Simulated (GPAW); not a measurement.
# Be: plasmons and their dispersion

Wanted: the plasmon energy of Be and how it moves with q.

Main program and level: GPAW 26.7.0; DFT, PBE, plane-wave PAW (GPAW data sets), scalar-relativistic, RPA, finite momentum transfer.

## (1) Starting point

The structure is hexagonal, space group P6_3/mmc (No. 194). The conventional cell has a = 2.285 Å, b = 2.285 Å, c = 3.584 Å, α = 90.00°, β = 90.00°, γ = 120.00°. Nearest to Be lie 12 Be at 2.23 to 2.29 Å.

Coordinates:

```xyz
2
Lattice="2.2853 0.0000 0.0000 -1.1426 1.9791 0.0000 0.0000 0.0000 3.5842" Properties=species:S:1:pos:R:3 pbc="T T T"
Be    1.1427    0.6597    2.6882
Be    0.0000    1.3194    0.8961
```

## (2) Bands for the response

The response needs many more empty bands than the density does.

This step: DFT, PBE, plane-wave PAW (GPAW data sets), scalar-relativistic, bands at fixed density (GPAW 26.7.0).

nscf.py reads:

```python
from ase.dft.bandgap import bandgap
from gpaw import GPAW, FermiDirac

calc = GPAW('gs.gpw').fixed_density(kpts={'size': (24, 24, 12), 'gamma': True}, nbands=23, convergence={'bands': 17},
                                    occupations=FermiDirac(0.05), txt='nscf.txt')
print('gap (eV)', bandgap(calc, output=None)[0])
print('direct gap (eV)', bandgap(calc, direct=True, output=None)[0])
print('top band over the Fermi level (eV)', min(calc.get_eigenvalues(kpt=k)[16] for k in range(len(calc.get_ibz_k_points()))) - calc.get_fermi_level())
calc.write('full.gpw', mode='all')
```

Command:

```console
$ OMP_NUM_THREADS=1 python nscf.py
```

Numbers of over 12 decimals in the logs are rounded to 6 here.

Output:

```text
Diagonalizing LCAO Hamiltonian
Converting LCAO to pw mode
convergence criteria:
- Maximum integral of absolute [eigenst]ate change: 4e-08 eV^2 / valence electron
maximum number of iterations: 150

SCF iterations
|iter     |      energy | eigst |  dens |
|iter:   1||             | +3.37 |       |
|iter:   2||             | +1.65 |       |
|iter:   3||             | -0.85 |       |
|iter:   4||             | -2.71 |       |
|iter:   5||             | -4.77 |       |
|iter:   6||             | -6.34 |       |
|iter:   7||             | -7.20 |       |
|iter:   8||             | -7.91c|       |
SCF steps: 8
  __  _  _
 | _ |_)|_||  |
 |__||  | ||/\| - 26.7.0

Versions:
  Python: 3.12.14
  ASE:    3.29.0
  Numpy:  2.5.5
  Scipy:  1.18.1
  Libxc:  7.0.0

Input parameters:
  mode=PW(ecut=500.0),
  convergence={'bands': 17},
  gpts=array([12, 12, 20]),
  kpts=MonkhorstPack(size=(24, 24, 12), gamma=True),
  maxiter=150,
  nbands=23,
  occupations=Occupations(name='fermi-dirac', width=0.05, fixmagmom=False),
  parallel={},
  xc=XC(name='PBE')

--- standard output ---
gap (eV) 0.0
direct gap (eV) 0.0
top band over the Fermi level (eV) 33.611766
```

Elapsed: 66 s, on 1 thread of Arm Neoverse V2, shared host; peak memory 0.26 GiB.

## (3) Loss at finite momentum

The inverse dielectric function at finite momentum is what electrons and inelastic X-rays measure.

This step: DFT, PBE, plane-wave PAW (GPAW data sets), scalar-relativistic, RPA, finite momentum transfer (GPAW 26.7.0).

eels.py reads:

```python
import numpy as np
from gpaw.response.df import DielectricFunction

df = DielectricFunction('full.gpw', frequencies={'type': 'nonlinear', 'domega0': 0.03, 'omega2': 8},
                        ecut=50,
                        eta=0.15,
                        nbands=17,
                        txt='df.txt')
for i, q_c in enumerate([[0.0833333333, 0.0000000000, 0.0000000000], [0.1250000000, 0.0000000000, 0.0000000000], [0.2083333333, 0.0000000000, 0.0000000000], [0.2916666667, 0.0000000000, 0.0000000000], [0.3333333333, 0.0000000000, 0.0000000000], [0.4166666667, 0.0000000000, 0.0000000000]]):
    df.get_eels_spectrum(xc='RPA', q_c=np.array(q_c), filename=f'eels_{i}.csv')
```

Command:

```console
$ OMP_NUM_THREADS=1 python eels.py
```

Output:

```text
Using integrator: PointIntegrator
NonLinearFrequencyDescriptor(from 0.000 to 59.990 eV, 488 points)
Nonperiodic BCs:  [False False False]
Using integrator: PointIntegrator
NonLinearFrequencyDescriptor(from 0.000 to 59.990 eV, 488 points)
Nonperiodic BCs:  [False False False]
Using integrator: PointIntegrator

Calculating chi0 body with:
    Ground state adapter containing:
    Number of spins: 1
    Number of kpoints: 6912
    Number of irreducible kpoints: 667
    Number of completely occupied states: 1
    Number of partially occupied states: 4

    Linear response parametrization:
    q_c: [0.0833333333, 0.0, 0.0]
    Number of frequency points: 488
    Planewave cutoff: 50.0
    Number of bands: 17
    Number of planewaves: 17
    Broadening (eta): 0.15

Integrating chi0 body.

Symmetries of q_c:
    Direct symmetries (Uq -> q): 2
    Indirect symmetries (TUq -> q): 0
In total 2 allowed symmetries.

3600 groups of equivalent kpoints. 47.916667% reduction.

Integral kind: spectral function
```

The job ended after 1.8 min (1 thread; peak memory 0.16 GiB).

Numbers from this step:

* centre of weight of the strongest loss peak in the window: 19.16 eV

The loss function −Im 1/ε(q,E) has structure finer than the step of the table below, so its rows give means over 2 eV, whole bins alone (the curve runs from 0 to 33.4 eV). Peaks (eV: height): q = 0.26 Å⁻¹ 19.3: 3.74; q = 0.40 Å⁻¹ 19.9: 3.62; q = 0.66 Å⁻¹ 19.2: 3.18, 21.0: 2.84; q = 0.93 Å⁻¹ 18.7: 2.21, 20.1: 2.26, 21.3: 2.52; q = 1.06 Å⁻¹ 18.7: 1.95, 23.0: 2.10.

The momentum lies along (0.87, 0.50, 0.00); shown as far as the bands summed reach, 33 eV; sum at mesh points, not converged in k. Loss function −Im 1/ε(q,E) against energy loss; means over each step:

| energy loss (eV) | q = 0.26 Å⁻¹ | q = 0.40 Å⁻¹ | q = 0.66 Å⁻¹ | q = 0.93 Å⁻¹ | q = 1.06 Å⁻¹ | q = 1.32 Å⁻¹ |
| --- | --- | --- | --- | --- | --- | --- |
| 2 | 0.0258 | 0.0184 | 0.0180 | 0.0185 | 0.0180 | 0.0167 |
| 4 | 0.0580 | 0.0543 | 0.0499 | 0.0506 | 0.0476 | 0.0415 |
| 6 | 0.0746 | 0.0777 | 0.0928 | 0.102 | 0.104 | 0.100 |
| 8 | 0.115 | 0.118 | 0.120 | 0.160 | 0.177 | 0.193 |
| 10 | 0.182 | 0.176 | 0.187 | 0.189 | 0.195 | 0.219 |
| 12 | 0.331 | 0.307 | 0.261 | 0.279 | 0.276 | 0.280 |
| 14 | 0.748 | 0.674 | 0.493 | 0.378 | 0.409 | 0.403 |
| 16 | 1.54 | 1.43 | 1.10 | 0.752 | 0.598 | 0.540 |
| 18 | 3.09 | 2.93 | 2.42 | 1.80 | 1.53 | 0.898 |
| 20 | 3.31 | 3.26 | 2.81 | 1.96 | 1.54 | 1.33 |
| 22 | 1.84 | 1.89 | 2.22 | 2.27 | 1.93 | 0.872 |
| 24 | 0.918 | 1.06 | 1.37 | 1.78 | 1.90 | 1.41 |
| 26 | 0.500 | 0.534 | 0.735 | 1.15 | 1.48 | 1.81 |
| 28 | 0.286 | 0.306 | 0.395 | 0.582 | 0.745 | 1.37 |
| 30 | 0.169 | 0.181 | 0.188 | 0.223 | 0.289 | 0.575 |
| 32 | 0.0766 | 0.0778 | 0.103 | 0.140 | 0.172 | 0.294 |

## (4) Summary of results

| Quantity | Value |
| --- | --- |
| centre of weight of the strongest loss peak in the window (loss at finite momentum, q = 0.27 per Å) | 19.2 eV |

In words: At q = 0.26 Å⁻¹ the loss function has distinct maxima near 19.3 eV. Loss at finite momentum: the centre of weight of the main loss peak, taken over the points above half height, moves from 19.2 eV at q = 0.26 Å⁻¹ to 22.2 eV at 1.06 Å⁻¹. Heights and fine structure depend on the k-mesh and the broadening typed. The window ends at 33 eV, and stronger loss can lie above it. 

[Machine, clock and banner lines and Python warnings are left out of the logs.]

[Logs are printed without paths, hosts, clocks, repeated set-up lines and the standing remarks that a program may print on its own settings, such as how far it seeks lower states.]

[Hosts, paths, dates, database ids (printed as entryN), source tags and the programs' standing remarks are cut or masked in the printed files.]
